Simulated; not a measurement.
# CeSb: optical spectrum from first principles, part 2 of 2

What colour and refractive index does CeSb have at this level of theory? The cell comes from an older database entry, whose edges can differ from later determinations, mostly by under a per cent.

DFT, PBE, plane-wave PAW, default files, scalar-relativistic, independent-particle optical response without local fields.

So far. Step 2 (Ground state and bands): There are states at the Fermi level within the smearing, so the occupations stay smeared and the carriers get a Drude term. The cell is left with a pressure of 0.0 GPa, as it stands unrelaxed at this level.

The database entry behind the starting cell differs from later determinations by our own check (about 0.3 % short), so it need not match the best structure at ambient conditions.

In doubt: a part-filled 4f shell, where there is one, can sit in one of many states, so energies may not be the lowest and differences between runs may mislead.

## 3. Spectrum

The spectrum is a sum over vertical transitions between filled and empty bands at the fixed density, so many empty bands are needed.

This step: DFT, PBE, plane-wave PAW, default files, scalar-relativistic, independent-particle optical response without local fields.

input.yaml reads:

```yaml
crystal:
  lattice:
    - [0.0, 3.1995, 3.1995]
    - [3.1995, 0.0, 3.1995]
    - [3.1995, 3.1995, 0.0]
  atoms:
    - { symbol: Ce, position: [0.0, 0.0, 0.0], spin: 1.0 }
    - { symbol: Sb, position: [0.5, 0.5, 0.5] }
magnetization:
  spin_polarized: true
kpoints:
  mp_grid: { grid: [8, 8, 8] }
scf:
  occupations: { method: fermi_dirac, width: 0.1 }
hamiltonian:
  xc: pbe
  pseudopotentials: { kind: paw }
output:
  optics:
    e_range: [0, 30]
    de: 0.05
    sigma: 0.2
    drude_damping: 0.1
    nscf_kmesh: { grid: [11, 11, 11] }
    bands: auto
```

Started as:

```console
$ dft run input.yaml --threads 2 --pin off --max-ram 5120MiB --backend cpu --events-out ev --progress --plain --runs-dir out
```

Numbers of over 12 decimals in the logs are rounded to 6 here.

What it wrote:

```text
band count auto-derived: 24 (N_el = 27.0; filled up to band 14; 18 by the electrons, moments and atoms)
[...]
Crystal: 2 atoms, lattice volume = 65.505 Å³
Basis set: ecut = 420 eV, 1243 PW (Γ)
Bands: 24, of which v1, the nominal top of the filled ones, is band 14 counted from 1 (13 counted from 0)
Symmetry: 48 space group operations
[...]
k-points: 29 of 512
[...]
Starting moments: Σ|m| = 1 μB on 1 of 2 sites
[...]
SCF iter   1: F=—  HF=-13062.992661 eV  |F-HF|=—  |Δ(HF+E_count)|=         —  Δρ=6.65e-2 (↑5.33e-2 ↓6.65e-2)  dr2=3.39e0  dr2_m=2.70e-1  M=0.498 μB ∫|m|=0.525 μB  β_m=0.30  ethr=3.10e-3  ⟨swp⟩=5.7  Hψ=6596  notcnv=0
[...]
SCF iter  20: F=-13062.304186 eV  HF=-13062.304186 eV  |F-HF|=5.46e-12  |Δ(HF+E_count)|=  5.46e-12  Δρ=2.91e-8 (↑2.91e-8 ↓4.48e-9)  dr2=7.44e-13  dr2_m=1.09e-13  M=0.840 μB ∫|m|=0.913 μB  ethr=1.00e-12  ⟨swp⟩=1.8  Hψ=3229  notcnv=0
SCF 1 converged in 20 iterations: F = -13062.304186 eV  dr2 = 7.44e-13
[...]
the search or the solves at the SCF's close seem to have found levels that the self-consistency loop had missed (the run counts 1). By its estimate they hold 3.11e-10 electrons. The energies and the density leave them out; if the run goes on with those levels, later outputs use occupations computed again with them
NSCF: frozen V_eff on 56 k-points
output.optics: what the bands over the 71 summed would add to eps1, eps2 and the energy-loss function is held between a lower and an upper bound (5 Lanczos steps). eps1, eps2 and their loss function (loss_summed_bands) are given on every row as the summed bands alone make them. Along an axis, on a row where the two bounds hold the loss function to about 1 % of the greater of itself and 0.5 % of |1/eps|, its cell (loss_completed) is given, with the completed eps1 and eps2 that it is formed of (a cell that is left empty reads nan in the table and null in the record). The two bounds hold it so along every axis on all 600 rows up to 30.000 eV. [rest of the remark cut]
SCF converged after 20 iterations
Magnetization: 0.8404 μB (13.9202 up, 13.0798 down)
Absolute magnetization: 0.9137 μB (∫|ρ↑−ρ↓|, with the PAW one-centre terms)
[...]
Per-site moments (μB) at R_I (Å): [(0.808848, 1.319794), (-0.033468, 1.319794)]
Free energy (F): -13062.304186 eV
[...]
Internal energy: -13062.087980 eV  (E = F + TS)
E sigma→0 (E₀):  -13062.196083 eV
Entropy (-TS):   -0.216206 eV (-108.103 meV/atom)
Fermi energy:    10.657139 eV
[...]
--- Band table (eV; the first three rows and the last of 58) ---
  k-point 0 ↑: bands = [... 10 lower, 10.0082, 10.0082, 10.0082, 10.6623, 11.0616, 11.0616, 11.0616, 11.5221, ... 6 higher]
  k-point 1 ↑: bands = [... 10 lower, 9.5209, 9.7765, 9.7765, 10.6423, 11.0062, 11.0062, 11.0627, 11.1490, ... 6 higher]
  k-point 2 ↑: bands = [... 10 lower, 8.3752, 9.2406, 9.2406, 10.6366, 10.9338, 10.9338, 10.9539, 11.0158, ... 6 higher]
  k-point 28 ↓: bands = [... 10 lower, 8.5055, 8.8670, 8.8670, 11.2378, 11.2378, 11.3989, 11.3989, 11.4705, ... 6 higher]
```

Elapsed: 3.5 min, on 2 threads of Arm Neoverse N1, shared host; peak memory 1.5 GiB; 4.2 min of CPU time.

Read-outs, printed or worked out from the files:

```
magnetization                                                : 0.8404 μB
absolute magnetization                                       : 0.9137 μB
site moments                                                 : 0.8088, -0.03347 μB
main peak of the optical conductivity above 1 eV, first axis : 21.10 eV
centre of weight of the strongest loss peak in the window    : 23.46 eV
Drude plasma energy, first axis                              : 1.815 eV
bands summed                                                 : 71
spectra valid up to                                          : 35.92 eV
program's estimate of the k-sum error in Im epsilon          : 0.9 %
electrons in the f-sum                                       : 25.44
```

The Im ε, any direction has structure finer than the step of the table below, so its rows give means over 1 eV, whole bins alone (the curve runs from 0.3 to 30 eV). Peaks (eV: height): 1.4: 20.3, 21.1: 2.80.

The Im ε, any direction by photon energy; means over each step:

```csv
photon energy (eV),"Im ε, any direction"
1,14.5
2,15.3
3,10.0
4,10.2
5,10.3
6,6.20
7,4.41
8,1.57
9,0.999
10,1.61
11,1.44
12,0.865
13,0.555
14,0.295
15,0.199
16,0.149
17,0.191
18,0.715
19,0.864
20,1.81
21,2.55
22,1.04
23,0.460
24,0.319
25,0.307
26,0.430
27,0.276
28,0.171
29,0.186
```

The Re ε, any direction by photon energy:

```csv
photon energy (eV),"Re ε, any direction"
1,18.8
2,5.16
3,4.64
4,2.23
5,-0.564
6,-1.25
7,-4.07
8,-2.13
9,-0.920
10,-0.475
11,-0.263
12,-0.662
13,-0.0657
14,0.0667
15,0.494
16,0.808
17,1.22
18,1.33
19,1.70
20,1.77
21,0.409
22,-0.294
23,-0.246
24,0.246
25,0.384
26,0.331
27,0.417
28,0.473
29,0.591
30,0.569
```

Values under 1 per cm are given as 1. Absorption coefficient, any direction against photon energy:

photon energy (eV), log10 absorption coefficient, any direction (1/cm) and a bar from the least value:
```
     1.00        5.1 ##
     2.00        5.7 ##############
     3.00        5.7 ###############
     4.00        5.9 ###################
     5.00        6.1 #######################
     6.00        6.0 #######################
     7.00        6.2 ##########################
     8.00        6.1 ########################
     9.00        6.0 #####################
    10.00        6.0 ######################
    11.00        6.0 ######################
    12.00        6.0 #######################
    13.00        5.9 ##################
    14.00        5.7 ##############
    15.00        5.4 #######
    16.00        5.1 ##
    17.00        5.1 
    18.00        5.8 ##################
    19.00        5.8 #################
    20.00        6.1 ########################
    21.00        6.4 ##############################
    22.00        6.3 ############################
    23.00        6.1 #########################
    24.00        5.8 ##################
    25.00        5.7 ##############
    26.00        5.9 ####################
    27.00        5.7 ###############
    28.00        5.5 #########
    29.00        5.5 ###########
    30.00        5.5 #########
```

The loss function −Im 1/ε at q → 0, any direction has structure finer than the step of the table below, so its rows give means over 1 eV, whole bins alone (the curve runs from 0.3 to 30 eV). Peaks (eV: height): 9.3: 1.02, 14.1: 3.45, 23.4: 3.57, 26.1: 1.50.

Table of loss function −Im 1/ε at q → 0, any direction by energy loss; means over each step:

```csv
energy loss (eV),"loss function −Im 1/ε at q → 0, any direction"
1,0.0339
2,0.0602
3,0.0862
4,0.0928
5,0.0936
6,0.142
7,0.122
8,0.218
9,0.626
10,0.592
11,0.653
12,0.855
13,1.73
14,2.52
15,0.722
16,0.233
17,0.115
18,0.293
19,0.236
20,0.287
21,0.358
22,0.805
23,2.08
24,2.11
25,1.23
26,1.31
27,1.19
28,0.699
29,0.487
```

The reflectivity at normal incidence, any direction has structure finer than the step of the table below, so its rows give means over 1 eV, whole bins alone (the curve runs from 0.3 to 30 eV). Peaks (eV: height): 1.4: 48.9, 5.5: 53.6, 7.6: 64.7, 12.0: 41.0, 21.6: 41.3, 22.9: 37.9.

The reflectivity at normal incidence, any direction by photon energy; means over each step:

```csv
photon energy (eV),"reflectivity at normal incidence, any direction (%)"
1,44.2
2,44.9
3,36.9
4,38.7
5,45.2
6,44.5
7,56.7
8,58.0
9,39.9
10,23.9
11,24.9
12,37.3
13,24.1
14,17.8
15,3.48
16,0.570
17,0.605
18,2.85
19,3.94
20,9.44
21,22.0
22,30.6
23,33.1
24,11.4
25,5.84
26,6.59
27,5.65
28,3.78
29,2.04
```

Optical constants at common wavelengths, from n + ik = √ε:

```csv
wavelength (nm),n,k,R (%),1/α
1064,4.69,1.817,47.4,47 nm
800,3.83,2.391,47.3,27 nm
532,2.77,2.257,42.6,19 nm
450,2.60,1.815,36.0,20 nm
405,2.79,1.745,35.9,18 nm
308,2.50,2.010,38.6,12 nm
193,1.57,2.226,45.6,6.9 nm
```

A polished face would reflect 44 % of daylight and look faintly yellow (CIE x = 0.331, y = 0.349 under D65).

## 4. What came out

```
gap on the path                                                       : 0 eV
main peak of the optical conductivity above 1 eV, first axis          : 21.1 eV
Drude plasma energy, first axis                                       : 1.82 eV
centre of weight of the strongest loss peak in the window, first axis : 23.5 eV
```

At this level (PBE, independent particles) CeSb is a metal with a Drude plasma energy of 1.8 eV; it reflects 44 % at 550 nm. Along x the bare Drude plasma energy is 1.8 eV; Re ε first rises through zero at 0.39 eV, far lower, because interband transitions screen the carriers. Im ε is 21 there, so the loss peak at that energy is weak. The strongest loss structure up to 30 eV has its centre of weight at 23.5 eV; a free-electron gas of the 25.4 electrons in the f-sum would put its plasmon at 23.1 eV. A polished face would reflect 44 % of daylight and look faintly yellow (CIE x = 0.331, y = 0.349 under D65). In the base run ε includes the program's bounded estimate of what the bands above those summed add. The carriers' damping of 0.1 eV is typed, not computed; at 0.8 eV the carriers give 6 % of Im ε along the first axis; the rest comes from the sum over bands, which at low energy also holds close bands and the noise of the mesh. Open f shells are treated without a Hubbard term, which puts f bands too near the Fermi level. Spin-orbit coupling is left out although heavy atoms are present. The magnetic state comes from one start and need not be the lowest. The Fermi-Dirac width of 0.1 eV acts as an electron temperature of 1200 K in the carriers' term.

[Logs are printed without paths, hosts, clocks, repeated set-up lines and the standing remarks that a program may print on its own settings, such as how far it seeks lower states.]

[Hosts, paths, dates, database ids (printed as entryN), source tags and the programs' standing remarks are cut or masked in the printed files.]
